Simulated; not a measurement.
# TlBr: convergence and level of theory in optics

How far do the settings move the optical read-outs of TlBr?

Calculated with an electronic-structure code; DFT, PBE, plane-wave PAW, default files, scalar-relativistic, independent-particle optical response without local fields.

In doubt: masses and optical values from hybrid runs of this build are listed as unsure, which bears on optical spectra.

## Step 1: Set-up

The structure is cubic, space group Pm-3m (No. 221). The conventional cell has a = 3.980 Å, b = 3.980 Å, c = 3.980 Å, α = 90.00°, β = 90.00°, γ = 90.00°. Nearest to Tl lie 8 Br at 3.45 Å. Nearest to Br lie 8 Tl at 3.45 Å. Farther neighbours and most contacts between anions are not listed.

Coordinates:

```cif
data_structure
_symmetry_space_group_name_H-M 'Pm-3m'
_symmetry_Int_Tables_number 221
_cell_length_a 3.9800
_cell_length_b 3.9800
_cell_length_c 3.9800
_cell_angle_alpha 90.000
_cell_angle_beta 90.000
_cell_angle_gamma 90.000
_cell_volume 63.04
loop_
_atom_site_label
_atom_site_type_symbol
_atom_site_symmetry_multiplicity
_atom_site_Wyckoff_symbol
_atom_site_fract_x
_atom_site_fract_y
_atom_site_fract_z
_atom_site_occupancy
Tl1 Tl 1 a 0.00000 0.00000 0.00000 1
Br1 Br 1 b 0.50000 0.50000 0.50000 1
```

## Step 2: Spectrum

With the density converged, the vertical transitions are summed over the zone.

input.yaml reads:

```yaml
crystal:
  lattice:
    - [3.98, 0.0, 0.0]
    - [0.0, 3.98, 0.0]
    - [0.0, 0.0, 3.98]
  atoms:
    - { symbol: Tl, position: [0.0, 0.0, 0.0] }
    - { symbol: Br, position: [0.5, 0.5, 0.5] }
kpoints:
  mp_grid: { grid: [6, 6, 6] }
scf:
  occupations: { method: fixed }
hamiltonian:
  xc: pbe
  pseudopotentials: { kind: paw }
output:
  optics:
    e_range: [0, 20]
    de: 0.05
    sigma: 0.15
    nscf_kmesh: { grid: [8, 8, 8] }
    bands: { spectra_wanted_up_to: 20 }
```

Command:

```bash
> dft run input.yaml --threads 4 --pin off --max-ram 8192MiB --backend cpu --events-out ev --progress --plain --runs-dir out
```

Numbers of over 12 decimals in the logs are rounded to 6 here.

The log of the run:

```text
[...]
Crystal: 2 atoms, lattice volume = 63.045 Å³
Basis set: ecut = 420 eV, 1237 PW (Γ)
Bands: 14, of which v1, the nominal top of the filled ones, is band 10 counted from 1 (9 counted from 0)
[...]
Space group: Pm-3m (ITA 221), of the structure as read, at distance tolerance 4.0e-5 Å
k-points: 20 of 216
[...]
preconditioner: auto → Resta (q_TF=auto, 2.253 Å⁻¹)  ε∞=3.6  [insulator: Δε(μ)=1.850 eV  Ē_g=13.033 eV  n_scr=18 (ndim 8)  ℏωp=20.9 eV  f_vac=0.000  ε∞_Penn≈3.6]
[...]
SCF 1 converged in 12 iterations: F = -14228.993431 eV  dr2 = 8.67e-13
[...]
SCF converged after 12 iterations
Free energy (F): -14228.993431 eV
[...]
Fermi energy:    5.156052 eV
[...]
(head of the table of spectra)
# eps_inf(xx yy zz) = 6.593576 6.593576 6.593576
# eps_inf_bands = all
# eps_inf_summed_bands(xx yy zz) = 6.537945 6.537945 6.537945
# eps_inf_completed(xx yy zz) = 6.593576 6.593576 6.593576
# k_sum = mesh_cells
# eps2_relative_error = 0.0005
# eps_inf_relative_error = 0.0037
# f_sum_n_eff(xx yy zz) = 18.510852 18.510852 18.510852 of n_electrons = 20.000000
# f_sum_n_eff_momentum_only(xx yy zz) = 13.594353 13.594353 13.594353
# n_bands = 41
# n_bands_set_by = photon_energy
# valid_up_to_ev = 30.915662
# evaluated_top_ev = 48.800000
# all_electron_strengths = true
# band_completion = completed
# lanczos_steps = 7
# wanted_up_to_ev = 20.000000
# change_inside_cells = 0.0007 (estimated)
```

It took 6.3 s on 4 threads of Arm Neoverse V1, shared host; peak memory 0.57 GiB.

Numbers from this step:

| Quantity | Value |
| --- | --- |
| electronic dielectric constant ε∞, mean over x, y and z (by symmetry where fewer were run) | 6.594 |
| absorption onset, first axis (α over 10⁴ cm⁻¹, or the direct gap if that lies higher) | 1.903 eV |
| main peak of Im epsilon, first axis | 4.816 eV |
| centre of weight of the strongest loss peak in the window | 17.87 eV |
| photocurrent from vertical transitions in a film 500 nm thick on a perfect mirror (two passes), AM1.5G, no front reflection, all carriers collected | 16.44 mA/cm² |
| least direct gap on the mesh | 1.855 eV |
| bands summed | 41 |
| spectra valid up to | 30.92 eV |
| program's estimate of the k-sum error in Im epsilon | 0.05 % |
| electrons in the f-sum | 18.51 |

Table of Im ε, any direction by photon energy; read off at these points:

```csv
photon energy (eV),"Im ε, any direction"
1.50,9.4e-5
2.00,0.497
2.50,1.05
3.00,2.86
3.50,4.26
4.00,7.40
4.50,11.6
4.80,14.4
5.00,13.6
5.50,7.60
6.00,5.38
6.50,4.75
7.00,3.78
7.50,2.92
8.00,1.56
8.50,3.21
9.00,2.84
9.50,3.38
10.00,2.04
10.50,1.44
11.00,1.19
11.50,1.44
12.00,1.43
12.50,1.22
13.00,1.55
13.50,2.11
14.00,1.35
14.50,1.19
15.00,1.24
15.50,1.17
16.00,1.18
16.50,1.11
17.00,0.533
17.50,0.425
18.00,0.462
18.50,0.582
19.00,0.514
19.50,0.294
20.00,0.322
```

The most distinct maxima of the Im ε, any direction lie at 4.80 and 9.50 eV, the highest at 4.8 eV. 

## Step 3: Base functional on a coarse mesh, 6×6×6

A hybrid is affordable only on a coarse mesh and without interpolation, so the base functional is run as a yardstick in that way too.

input.yaml, the sections that differ from step 2:

```yaml
kpoints:
  mp_grid: { grid: [4, 4, 4] }
scf:
  occupations: { method: fixed }
  n_extra_bands: 12
output:
  optics:
    e_range: [0, 12]
    de: 0.05
    sigma: 0.2
    nscf_kmesh: { grid: [6, 6, 6] }
    kdotp_interpolation: "off"
    bands: scf
# crystal, hamiltonian: as in step 2
```

The log of the run:

```text
[...]
Crystal: 2 atoms, lattice volume = 63.045 Å³
Basis set: ecut = 420 eV, 1237 PW (Γ)
Bands: 22, of which v1, the nominal top of the filled ones, is band 10 counted from 1 (9 counted from 0)
[...]
k-points: 10 of 64
[...]
SCF 1 converged in 10 iterations: F = -14228.981977 eV  dr2 = 3.22e-14
[...]
SCF converged after 10 iterations
Free energy (F): -14228.981977 eV
[...]
Fermi energy:    5.163791 eV
[...]
(head of the table of spectra)
# eps_inf(xx yy zz) = 6.571305 6.571305 6.571305
# eps_inf_bands = summed_by_request
# eps_inf_summed_bands(xx yy zz) = 6.571305 6.571305 6.571305
# k_sum = mesh_points (output.optics.kdotp_interpolation: off)
# eps_inf_relative_error = 0.0390
# f_sum_n_eff(xx yy zz) = 11.972002 11.972002 11.972002 of n_electrons = 20.000000
# f_sum_n_eff_momentum_only(xx yy zz) = 9.668824 9.668824 9.668824
# n_bands = 22
# valid_up_to_ev = 14.262482
# evaluated_top_ev = 33.150000
# all_electron_strengths = true
```

The job ended after 1.3 s (4 threads; peak memory 0.28 GiB; 3.6 s of CPU time).

This step gave:

```
electronic dielectric constant ε∞, mean over x, y and z (by symmetry where fewer were run) : 6.571
least direct gap on the mesh                                                               : 1.849 eV
bands summed                                                                               : 22
spectra valid up to                                                                        : 14.26 eV
electrons in the f-sum                                                                     : 11.97
```

The sum runs over mesh points 0.26 Å⁻¹ apart with no interpolation, so peaks are partly noise of the mesh and static values carry its error.

The runs together. Im ε against photon energy; read off at these points:

```csv
photon energy (eV),base run,"base functional on a coarse mesh, 6×6×6"
1.0,0,0
2.0,0.497,1.17
3.0,2.86,0.512
3.6,4.61,8.98
4.0,7.40,8.85
4.8,14.4,12.4
5.0,13.6,16.3
6.0,5.38,4.60
7.0,3.78,2.89
8.0,1.56,1.78
9.0,2.84,2.30
9.5,3.38,2.28
10.0,2.04,2.34
11.0,1.19,0.991
12.0,1.43,1.80
13.0,1.55,-
14.0,1.35,-
15.0,1.24,-
16.0,1.18,-
17.0,0.533,-
18.0,0.462,-
19.0,0.514,-
20.0,0.322,-
```

ε∞ goes from 6.59 to 6.57 and the least direct gap goes from 1.86 to 1.85 eV, in 20 % of the base run's time. The lines are 0.2 eV wide here and 0.15 eV there, which moves peaks by itself. This run lacks the estimate for the higher bands; the summed bands alone gave 6.54 in the other.

## Step 4: Hybrid HSE06

A hybrid functional mixes in exact exchange, which opens the gap towards quasiparticle values at a higher cost.

This step: DFT, HSE06, plane-wave PAW, default files, scalar-relativistic, independent-particle optical response without local fields.

input.yaml: that of step 3 with these lines changed.

```diff
@@ -14,3 +14,3 @@
 hamiltonian:
-  xc: pbe
+  xc: hse06
   pseudopotentials: { kind: paw }
@@ -22,3 +22,2 @@
     nscf_kmesh: { grid: [6, 6, 6] }
-    kdotp_interpolation: "off"
     bands: scf
```

The log of the run:

```text
[...]
Crystal: 2 atoms, lattice volume = 63.045 Å³
Basis set: ecut = 420 eV, 1237 PW (Γ)
Bands: 22, of which v1, the nominal top of the filled ones, is band 10 counted from 1 (9 counted from 0)
[...]
k-points: 10 of 64
[...]
SCF 3 converged in 6 iterations: F = -14234.379328 eV  dr2 = 4.08e-12
[...]
SCF 4 converged in 3 iterations: F = -14234.379328 eV  dr2 = 4.19e-12
[...]
Free energy (F): -14234.379328 eV
[...]
Fermi energy:    4.668275 eV
[...]
(head of the table of spectra)
# eps_inf(xx yy zz) = 5.220775 5.220775 5.220775
# eps_inf_bands = summed_by_request
# eps_inf_summed_bands(xx yy zz) = 5.220775 5.220775 5.220775
# k_sum = mesh_points (a hybrid's exchange is known at the k-points alone)
# f_sum_n_eff(xx yy zz) = 13.239644 13.239644 13.239644 of n_electrons = 20.000000
# f_sum_n_eff_momentum_only(xx yy zz) = 8.590989 8.590989 8.590989
# n_bands = 22
# valid_up_to_ev = 14.160228
# evaluated_top_ev = 35.850000
# all_electron_strengths = true
```

The job ended after 3.5 min (4 threads; peak memory 0.94 GiB; 14 min of CPU time).

Numbers from this step:

* electronic dielectric constant ε∞, mean over x, y and z (by symmetry where fewer were run): 5.221
* least direct gap on the mesh: 2.545 eV
* spectra valid up to: 14.16 eV
* electrons in the f-sum: 13.24

The sum runs over mesh points 0.26 Å⁻¹ apart with no interpolation, so peaks are partly noise of the mesh and static values carry its error.

The Im ε has structure finer than the step of the table below, so its rows give means over 0.25 eV, whole bins alone (the curve runs from 0 to 12 eV). Peaks (eV: height): yardstick 3.550: 9.74, 4.100: 10.6, 5.050: 16.7, 5.750: 8.42, 6.650: 6.95, 8.400: 3.96, 9.250: 3.99; hybrid HSE06 4.450: 7.95, 5.550: 12.3, 6.100: 15.7, 7.650: 6.55, 9.550: 4.05, 10.400: 4.06.

The runs together. The Im ε by photon energy; means over each step:

```csv
photon energy (eV),yardstick,hybrid HSE06
1.25,0.00158,0
1.50,0.179,0
1.75,1.50,0
2.00,1.17,0.00384
2.25,0.179,0.244
2.50,1.38,1.21
2.75,1.79,0.578
3.00,0.725,0.0242
3.25,3.16,0.0904
3.50,8.52,1.06
3.75,5.18,1.59
4.00,8.31,1.65
4.25,8.70,4.36
4.50,9.14,6.47
4.75,11.8,3.38
5.00,15.7,6.79
5.25,11.7,6.48
5.50,6.48,10.8
5.75,7.95,9.24
6.00,4.80,12.7
6.25,3.24,11.1
6.50,5.67,7.98
6.75,5.92,7.50
7.00,3.14,3.30
7.25,2.91,2.36
7.50,2.34,4.99
7.75,1.74,5.88
8.00,1.82,2.86
8.25,3.18,2.53
8.50,3.73,3.10
8.75,2.56,2.02
9.00,2.46,1.54
9.25,3.72,2.31
9.50,2.40,3.86
9.75,1.74,3.05
10.00,2.32,1.64
10.25,2.47,3.03
10.50,1.71,3.13
10.75,1.73,1.74
11.00,1.04,1.56
11.25,0.849,2.23
11.50,0.943,2.40
11.75,1.45,1.52
```

Against “base functional on a coarse mesh, 6×6×6”: ε∞ goes from 6.57 to 5.22 and the least direct gap goes from 1.85 to 2.55 eV, at 164 times that run's time.

## Step 5: Functional LDA

The cell stays as it is, so only the potential changes with the functional.

This step: DFT, LDA, plane-wave PAW, default files, scalar-relativistic, independent-particle optical response without local fields.

input.yaml reads:

```yaml
crystal:
  lattice:
    - [3.98, 0.0, 0.0]
    - [0.0, 3.98, 0.0]
    - [0.0, 0.0, 3.98]
  atoms:
    - { symbol: Tl, position: [0.0, 0.0, 0.0] }
    - { symbol: Br, position: [0.5, 0.5, 0.5] }
kpoints:
  mp_grid: { grid: [6, 6, 6] }
scf:
  occupations: { method: fixed }
hamiltonian:
  xc: lda
  pseudopotentials: { kind: paw }
output:
  optics:
    e_range: [0, 20]
    de: 0.05
    sigma: 0.15
    nscf_kmesh: { grid: [8, 8, 8] }
    bands: { spectra_wanted_up_to: 20 }
```

The log of the run:

```text
[...]
Crystal: 2 atoms, lattice volume = 63.045 Å³
Basis set: ecut = 420 eV, 1237 PW (Γ)
Bands: 14, of which v1, the nominal top of the filled ones, is band 10 counted from 1 (9 counted from 0)
[...]
k-points: 20 of 216
[...]
SCF 1 converged in 8 iterations: F = -13841.864083 eV  dr2 = 8.32e-12
[...]
SCF converged after 8 iterations
Free energy (F): -13841.864083 eV
[...]
Fermi energy:    4.792403 eV
[...]
(head of the table of spectra)
# eps_inf(xx yy zz) = 7.040869 7.040869 7.040869
# eps_inf_bands = all
# eps_inf_summed_bands(xx yy zz) = 6.984695 6.984695 6.984695
# eps_inf_completed(xx yy zz) = 7.040869 7.040869 7.040869
# k_sum = mesh_cells
# eps2_relative_error = 0.0006
# eps_inf_relative_error = 0.0037
# f_sum_n_eff(xx yy zz) = 18.465248 18.465248 18.465248 of n_electrons = 20.000000
# f_sum_n_eff_momentum_only(xx yy zz) = 13.580831 13.580831 13.580831
# n_bands = 41
# n_bands_set_by = photon_energy
# valid_up_to_ev = 30.787509
# evaluated_top_ev = 48.700000
# all_electron_strengths = true
# band_completion = completed
# lanczos_steps = 7
# wanted_up_to_ev = 20.000000
# change_inside_cells = 0.0006 (estimated)
```

Run time: 6.1 s. Hardware: 4 threads; peak memory 0.57 GiB; 22 s of CPU time.

This step gave:

```
electronic dielectric constant ε∞, mean over x, y and z (by symmetry where fewer were run)                                                          : 7.041
absorption onset, first axis (α over 10⁴ cm⁻¹, or the direct gap if that lies higher)                                                               : 1.721 eV
main peak of Im epsilon, first axis                                                                                                                 : 4.668 eV
centre of weight of the strongest loss peak in the window                                                                                           : 17.65 eV
photocurrent from vertical transitions in a film 500 nm thick on a perfect mirror (two passes), AM1.5G, no front reflection, all carriers collected : 21.31 mA/cm²
least direct gap on the mesh                                                                                                                        : 1.667 eV
bands summed                                                                                                                                        : 41
spectra valid up to                                                                                                                                 : 30.79 eV
program's estimate of the k-sum error in Im epsilon                                                                                                 : 0.06 %
electrons in the f-sum                                                                                                                              : 18.47
```

The runs together. The Im ε by photon energy; read off at these points:

```csv
photon energy (eV),base run,functional LDA
1.00,0,0
1.50,9.4e-5,0.0183
2.00,0.497,0.809
2.50,1.05,1.91
3.00,2.86,3.64
3.50,4.26,5.28
4.00,7.40,9.26
4.50,11.6,13.6
4.65,13.4,14.9
4.80,14.4,14.2
5.00,13.6,11.6
5.50,7.60,7.33
6.00,5.38,4.77
6.50,4.75,4.96
7.00,3.78,3.80
7.50,2.92,2.29
8.00,1.56,1.57
8.50,3.21,3.50
9.00,2.84,2.98
9.50,3.38,3.03
10.00,2.04,1.81
10.50,1.44,1.32
11.00,1.19,1.17
11.50,1.44,1.53
12.00,1.43,1.40
12.50,1.22,1.24
13.00,1.55,1.65
13.50,2.11,1.99
14.00,1.35,1.19
14.50,1.19,1.16
15.00,1.24,1.19
15.50,1.17,1.15
16.00,1.18,1.45
16.50,1.11,0.709
17.00,0.533,0.485
17.50,0.425,0.430
18.00,0.462,0.502
18.50,0.582,0.580
19.00,0.514,0.469
19.50,0.294,0.297
20.00,0.322,0.298
```

ε∞ goes from 6.59 to 7.04, the least direct gap goes from 1.86 to 1.67 eV, the onset goes from 1.90 to 1.72 eV and the main peak goes from 4.82 to 4.67 eV, at about the same cost.

## Step 6: Spin-orbit coupling

Spin-orbit coupling splits p, d and f bands, most on heavy atoms, and doubles the states to solve for.

This step: DFT, PBE, plane-wave PAW, default files, with spin-orbit coupling, independent-particle optical response without local fields.

input.yaml: that of step 5 with these lines changed.

```diff
@@ -13,4 +13,7 @@
 hamiltonian:
-  xc: lda
-  pseudopotentials: { kind: paw }
+  xc: pbe
+  pseudopotentials: { kind: paw_fr }
+magnetization:
+  noncollinear: true
+  spin_orbit: true
 output:
```

The log of the run:

```text
[...]
Crystal: 2 atoms, lattice volume = 63.045 Å³
Basis set: ecut = 420 eV, 1237 PW (Γ)
Bands: 28, of which v1, the nominal top of the filled ones, is band 20 counted from 1 (19 counted from 0)
[...]
k-points: 20 of 216
[...]
SCF 1 converged in 10 iterations: F = -14265.019578 eV  dr2 = 3.04e-13
[...]
SCF converged after 10 iterations
Magnetization: |M| = 0.0000 μB,  M = (+0.0000, +0.0000, +0.0000) μB
[...]
Free energy (F): -14265.019578 eV
[...]
Fermi energy:    5.182221 eV
[...]
(head of the table of spectra)
# eps_inf(xx yy zz) = 6.978176 6.978176 6.978176
# eps_inf_bands = all
# eps_inf_summed_bands(xx yy zz) = 6.922549 6.922549 6.922549
# eps_inf_completed(xx yy zz) = 6.978176 6.978176 6.978176
# k_sum = mesh_cells
# eps2_relative_error = 0.0005
# eps_inf_relative_error = 0.0037
# f_sum_n_eff(xx yy zz) = 18.501396 18.501396 18.501396 of n_electrons = 20.000000
# f_sum_n_eff_momentum_only(xx yy zz) = 13.641773 13.641773 13.641773
# n_bands = 82
# n_bands_set_by = photon_energy
# valid_up_to_ev = 30.946628
# evaluated_top_ev = 48.800000
# all_electron_strengths = true
# band_completion = completed
# lanczos_steps = 7
# wanted_up_to_ev = 20.000000
# change_inside_cells = 0.0006 (estimated)
```

It took 52 s on 4 threads; peak memory 1.3 GiB; 3.4 min of CPU time.

Read-outs, printed or worked out from the files:

| Quantity | Value |
| --- | --- |
| electronic dielectric constant ε∞, mean over x, y and z (by symmetry where fewer were run) | 6.978 |
| absorption onset, first axis (α over 10⁴ cm⁻¹, or the direct gap if that lies higher) | 1.688 eV |
| main peak of Im epsilon, first axis | 4.200 eV |
| photocurrent from vertical transitions in a film 500 nm thick on a perfect mirror (two passes), AM1.5G, no front reflection, all carriers collected | 22.25 mA/cm² |
| least direct gap on the mesh | 1.646 eV |
| bands summed | 82 |
| spectra valid up to | 30.95 eV |
| program's estimate of the k-sum error in Im epsilon | 0.05 % |
| electrons in the f-sum | 18.50 |

The Im ε has structure finer than the step of the table below, so its rows give means over 0.5 eV, whole bins alone (the curve runs from 0 to 20 eV). Peaks (eV: height): base run 4.80: 14.4, 9.50: 3.38; spin-orbit coupling 4.20: 13.6, 5.30: 11.2.

The runs together. Im ε against photon energy; means over each step:

```csv
photon energy (eV),base run,spin-orbit coupling
1.0,0,0
1.5,0.00575,0.113
2.0,0.462,0.901
2.5,1.16,1.97
3.0,2.81,3.81
3.5,4.31,7.19
4.0,7.33,11.6
4.5,11.7,9.43
5.0,13.0,6.64
5.5,7.89,9.29
6.0,5.56,4.52
6.5,4.65,4.40
7.0,3.93,4.02
7.5,2.90,3.10
8.0,1.73,2.53
8.5,2.94,2.50
9.0,2.86,2.66
9.5,3.17,3.16
10.0,2.08,2.15
10.5,1.45,1.47
11.0,1.22,1.22
11.5,1.40,1.50
12.0,1.38,1.53
12.5,1.23,1.34
13.0,1.54,1.42
13.5,1.98,1.68
14.0,1.40,1.53
14.5,1.20,1.53
15.0,1.23,1.26
15.5,1.16,1.43
16.0,1.22,0.916
16.5,1.10,0.733
17.0,0.544,0.597
17.5,0.432,0.635
18.0,0.465,0.551
18.5,0.571,0.444
19.0,0.508,0.424
19.5,0.313,0.369
```

ε∞ goes from 6.59 to 6.98, the least direct gap goes from 1.86 to 1.65 eV, the onset goes from 1.90 to 1.69 eV and the main peak, at 4.82 eV before, now lies at 4.20 eV, at 8.2 times the base run's time.

## Step 7: Runs side by side

Times are for 4 threads of Arm Neoverse V1, shared host. Results by setting:

```csv
no.,run,"electronic dielectric constant ε∞, mean over x, y and z (by symmetry where fewer were run)",least direct gap on the mesh (eV),time,memory (GiB)
1,spectrum,6.594,1.855,6.3 s,0.57
2,"base functional on a coarse mesh, 6×6×6 (k not converged)",6.571,1.849,1.3 s,0.28
3,hybrid HSE06 (k not converged),5.221,2.545,3.5 min,0.94
4,functional LDA,7.041,1.667,6.1 s,0.57
5,spin-orbit coupling,6.978,1.646,52 s,1.3
```

## Step 8: Outcome

| Quantity | Value |
| --- | --- |
| electronic dielectric constant ε∞, mean over x, y and z (by symmetry where fewer were run) (independent particles) | 6.59 |
| absorption onset, first axis (α over 10⁴ cm⁻¹, or the direct gap if that lies higher) | 1.90 eV |
| main peak of Im epsilon, first axis | 4.82 eV |
| centre of weight of the strongest loss peak in the window, first axis | 17.9 eV |
| photocurrent from vertical transitions in a film 500 nm thick on a perfect mirror (two passes), AM1.5G, no front reflection, all carriers collected | 16.4 mA/cm² |

ε∞ moves most in “hybrid HSE06, against base functional on a coarse mesh, 6×6×6” (-21 %), “functional LDA” (+7 %) and “spin-orbit coupling” (+6 %). The absorption coefficient passes 10⁴ cm⁻¹ at 1.90 eV, inside the visible range. Across the runs of step 7 the electronic dielectric constant ε∞, mean over x, y and z (by symmetry where fewer were run) runs from 5.22 (hybrid HSE06 (k not converged)) to 7.04 (functional LDA), while the wall time spans a factor of 164. Excitons and phonon-assisted transitions are missing, and so are local fields; PBE gaps are as a rule too small, which pulls the onset down and ε∞ up, while the missing spin-orbit coupling works the other way with such heavy atoms. In the base run ε includes the program's bounded estimate of what the bands above those summed add. Spin-orbit coupling is left out of the base run although heavy atoms are present.

[Logs are printed without paths, hosts, clocks, repeated set-up lines and the standing remarks that a program may print on its own settings, such as how far it seeks lower states.]

[Hosts, paths, dates, database ids (printed as entryN), source tags and the programs' standing remarks are cut or masked in the printed files.]
